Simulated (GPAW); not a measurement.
# Energy-loss spectra of Nb3Si at finite momentum

Aim: the loss function of Nb3Si against energy and momentum transfer, as electron energy-loss or inelastic X-ray scattering sees it.

Main program and level: GPAW 26.7.0; DFT, PBE, plane-wave PAW (GPAW data sets), scalar-relativistic, RPA, finite momentum transfer.

**1. The starting structure**

It takes space group Pm-3m (No. 221, cubic). Conventional cell: a = 4.220 Å, b = 4.220 Å, c = 4.220 Å, α = 90.00°, β = 90.00°, γ = 90.00°. Nb has 8 Nb at 2.98 Å and 4 Si at 2.98 Å nearest. Nearest to Si lie 12 Nb at 2.98 Å. Farther neighbours are not listed.

**2. Ground state**

First the ground state: is it a metal or has it a gap?

This step: DFT, PBE, plane-wave PAW (GPAW data sets), scalar-relativistic, ground state (GPAW 26.7.0).

Input file gs.py:

```python
from ase import Atoms
from ase.dft.bandgap import bandgap
from gpaw import GPAW, PW, FermiDirac

atoms = Atoms(['Nb', 'Nb', 'Nb', 'Si'],
              cell=[[4.22000000, 0.00000000, 0.00000000],
                    [0.00000000, 4.22000000, 0.00000000],
                    [0.00000000, 0.00000000, 4.22000000]],
              scaled_positions=[[0.50000000, 0.50000000, 0.00000000],
                                [0.50000000, 0.00000000, 0.50000000],
                                [0.00000000, 0.50000000, 0.50000000],
                                [0.00000000, 0.00000000, 0.00000000]],
              pbc=[True, True, True])
atoms.calc = GPAW(mode=PW(450), xc='PBE', kpts={'size': (5, 5, 5), 'gamma': True},
                  occupations=FermiDirac(0.05), maxiter=150, txt='gs.txt')
print('energy (eV)', atoms.get_potential_energy())
print('Fermi level (eV)', atoms.calc.get_fermi_level())
print('valence electrons', atoms.calc.get_number_of_electrons())
print('gap (eV)', bandgap(atoms.calc, output=None)[0])
print('direct gap (eV)', bandgap(atoms.calc, direct=True, output=None)[0])
atoms.calc.write('gs.gpw')
```

Launch:

```
> OMP_NUM_THREADS=1 python gs.py
```

Numbers of over 12 decimals in the logs are rounded to 6 here.

What it wrote:

```text
__  _  _
 | _ |_)|_||  |
 |__||  | ||/\| - 26.7.0

Versions:
  Python: 3.12.14
  ASE:    3.29.0
  Numpy:  2.5.5
  Scipy:  1.18.1
  Libxc:  7.0.0

Input parameters:
  mode=PW(ecut=450.000000),
  kpts=MonkhorstPack(size=(5, 5, 5), gamma=True),
  maxiter=150,
  occupations=Occupations(name='fermi-dirac', width=0.05, fixmagmom=False),
  xc=XC(name='PBE')

Diagonalizing LCAO Hamiltonian
Converting LCAO to pw mode
[...]
| band index |      eig [eV] | occ [0-2] |
|          0 |       -44.965 |     2.000 |
|        ... |               |           |
|         14 |         7.094 |     2.000 |
|         15 |         7.094 |     2.000 |
[...]
|         28 |        14.363 |     0.000 |
|         29 |        15.045 |     0.000 |

No gap
No difference between direct/indirect transitions

--- standard output ---
energy (eV) -37.073869
Fermi level (eV) 9.781187
valence electrons 43.0
gap (eV) 0.0
direct gap (eV) 0.0
[key lines of the parts left out:]
Converged in 9 steps
Free energy:     -37.088894
dipole moment: (-24.596396, -24.596396, -24.596396)  # |e|*Ang
```

Wall time 9.1 s (1 thread of Arm Neoverse V2, shared host); peak memory 0.15 GiB.

Read-outs, printed or worked out from the files:

| Property | Result |
| --- | --- |
| energy | -37.07 eV |
| Fermi energy | 9.781 eV |
| electrons | 43 |

There are states at the Fermi level within the smearing, so the occupations stay smeared.

**3. Bands for the response**

The response needs many more empty bands than the density does.

This step: DFT, PBE, plane-wave PAW (GPAW data sets), scalar-relativistic, bands at fixed density (GPAW 26.7.0).

Input file nscf.py:

```python
from ase.dft.bandgap import bandgap
from gpaw import GPAW, FermiDirac

calc = GPAW('gs.gpw').fixed_density(kpts={'size': (8, 8, 8), 'gamma': True}, nbands=65, convergence={'bands': 59},
                                    occupations=FermiDirac(0.05), txt='nscf.txt')
print('gap (eV)', bandgap(calc, output=None)[0])
print('direct gap (eV)', bandgap(calc, direct=True, output=None)[0])
print('top band over the Fermi level (eV)', min(calc.get_eigenvalues(kpt=k)[58] for k in range(len(calc.get_ibz_k_points()))) - calc.get_fermi_level())
calc.write('full.gpw', mode='all')
```

Launch:

```
> OMP_NUM_THREADS=1 python nscf.py
```

What it wrote:

```text
Diagonalizing LCAO Hamiltonian
Converting LCAO to pw mode
convergence criteria:
- Maximum integral of absolute [eigenst]ate change: 4e-08 eV^2 / valence electron
maximum number of iterations: 150

SCF iterations
|iter     |      energy | eigst |  dens |
|iter:   1||             | +2.89 |       |
|iter:   2||             | +1.74 |       |
|iter:   3||             | +0.43 |       |
[...]
|iter:  11||             | -6.68 |       |
|iter:  12||             | -7.13 |       |
|iter:  13||             | -7.54c|       |
SCF steps: 13
  __  _  _
 | _ |_)|_||  |
 |__||  | ||/\| - 26.7.0

Versions:
  Python: 3.12.14
  ASE:    3.29.0
  Numpy:  2.5.5
  Scipy:  1.18.1
  Libxc:  7.0.0

Input parameters:
  mode=PW(ecut=450.000000),
  convergence={'bands': 59},
  gpts=array([21, 21, 21]),
  kpts=MonkhorstPack(size=(8, 8, 8), gamma=True),
  maxiter=150,
  nbands=65,
  occupations=Occupations(name='fermi-dirac', width=0.05, fixmagmom=False),
  parallel={},
  xc=XC(name='PBE')

--- standard output ---
gap (eV) 0.0
direct gap (eV) 0.0
top band over the Fermi level (eV) 24.397733
```

Wall time 73 s (1 thread); peak memory 0.23 GiB.

**4. Loss at finite momentum**

At finite momentum transfer the loss function −Im 1/ε shows plasmons and single-particle transitions.

This step: DFT, PBE, plane-wave PAW (GPAW data sets), scalar-relativistic, RPA, finite momentum transfer (GPAW 26.7.0).

Input file eels.py:

```python
import numpy as np
from gpaw.response.df import DielectricFunction

df = DielectricFunction('full.gpw', frequencies={'type': 'nonlinear', 'domega0': 0.03, 'omega2': 8},
                        ecut=30,
                        eta=0.1,
                        nbands=59,
                        txt='df.txt')
for i, q_c in enumerate([[0.0000000000, 0.1250000000, 0.0000000000], [0.0000000000, 0.2500000000, 0.0000000000], [0.0000000000, 0.3750000000, 0.0000000000], [0.0000000000, 0.5000000000, 0.0000000000]]):
    df.get_eels_spectrum(xc='RPA', q_c=np.array(q_c), filename=f'eels_{i}.csv')
```

Launch:

```
> OMP_NUM_THREADS=1 python eels.py
```

What it wrote:

```text
Using integrator: PointIntegrator
NonLinearFrequencyDescriptor(from 0.000 to 81.130 eV, 521 points)
Nonperiodic BCs:  [False False False]
Using integrator: PointIntegrator
NonLinearFrequencyDescriptor(from 0.000 to 81.130 eV, 521 points)
Nonperiodic BCs:  [False False False]
Using integrator: PointIntegrator

Calculating chi0 body with:
    Ground state adapter containing:
    Number of spins: 1
    Number of kpoints: 512
    Number of irreducible kpoints: 35
    Number of completely occupied states: 19
    Number of partially occupied states: 23

    Linear response parametrization:
    q_c: [0.0, 0.125, 0.0]
    Number of frequency points: 521
    Planewave cutoff: 30.0
    Number of bands: 59
    Number of planewaves: 28
    Broadening (eta): 0.1

Integrating chi0 body.

Symmetries of q_c:
    Direct symmetries (Uq -> q): 8
    Indirect symmetries (TUq -> q): 0
In total 8 allowed symmetries.

120 groups of equivalent kpoints. 76.5625% reduction.

Integral kind: spectral function
```

Elapsed: 66 s, on 1 thread; peak memory 0.24 GiB.

Read-outs, printed or worked out from the files:

```
centre of weight of the strongest loss peak in the window : 19.70 eV
```

The loss function −Im 1/ε(q,E) has structure finer than the step of the table below, so its rows give means over 2 eV, whole bins alone (the curve runs from 0 to 24.3 eV). Peaks (eV: height): q = 0.19 Å⁻¹ 19.7: 3.82; q = 0.37 Å⁻¹ 19.9: 3.72; q = 0.56 Å⁻¹ 19.9: 3.17; q = 0.74 Å⁻¹ 20.3: 2.59.

The momentum lies along (0.00, 1.00, 0.00); shown as far as the bands summed reach, 24 eV; sum at mesh points, not converged in k. Loss function −Im 1/ε(q,E) against energy loss; means over each step:

| energy loss (eV) | q = 0.19 Å⁻¹ | q = 0.37 Å⁻¹ | q = 0.56 Å⁻¹ | q = 0.74 Å⁻¹ |
| --- | --- | --- | --- | --- |
| 2 | 0.0322 | 0.0319 | 0.0314 | 0.0325 |
| 4 | 0.0665 | 0.0631 | 0.0641 | 0.0702 |
| 6 | 0.0760 | 0.0805 | 0.0842 | 0.0876 |
| 8 | 0.135 | 0.155 | 0.184 | 0.211 |
| 10 | 0.265 | 0.277 | 0.270 | 0.265 |
| 12 | 0.447 | 0.432 | 0.422 | 0.385 |
| 14 | 0.476 | 0.470 | 0.468 | 0.471 |
| 16 | 0.903 | 0.849 | 0.783 | 0.710 |
| 18 | 2.09 | 1.90 | 1.66 | 1.41 |
| 20 | 3.35 | 3.09 | 2.76 | 2.26 |
| 22 | 1.59 | 1.49 | 1.60 | 1.75 |

**5. Summary of results**

| Item | Value |
| --- | --- |
| centre of weight of the strongest loss peak in the window (loss at finite momentum, q = 0.19 per Å) | 19.7 eV |

What this shows: At q = 0.19 Å⁻¹ the loss function has distinct maxima near 19.7 eV. Loss at finite momentum: the centre of weight of the main loss peak, taken over the points above half height, moves from 19.7 eV at q = 0.19 Å⁻¹ to 20.3 eV at 0.74 Å⁻¹. Heights and fine structure depend on the k-mesh and the broadening typed. The window ends at 24 eV, and stronger loss can lie above it. 

[Machine, clock and banner lines and Python warnings are left out of the logs.]

[Logs are printed without paths, hosts, clocks, repeated set-up lines and the standing remarks that a program may print on its own settings, such as how far it seeks lower states.]

[Hosts, paths, dates, database ids (printed as entryN), source tags and the programs' standing remarks are cut or masked in the printed files.]
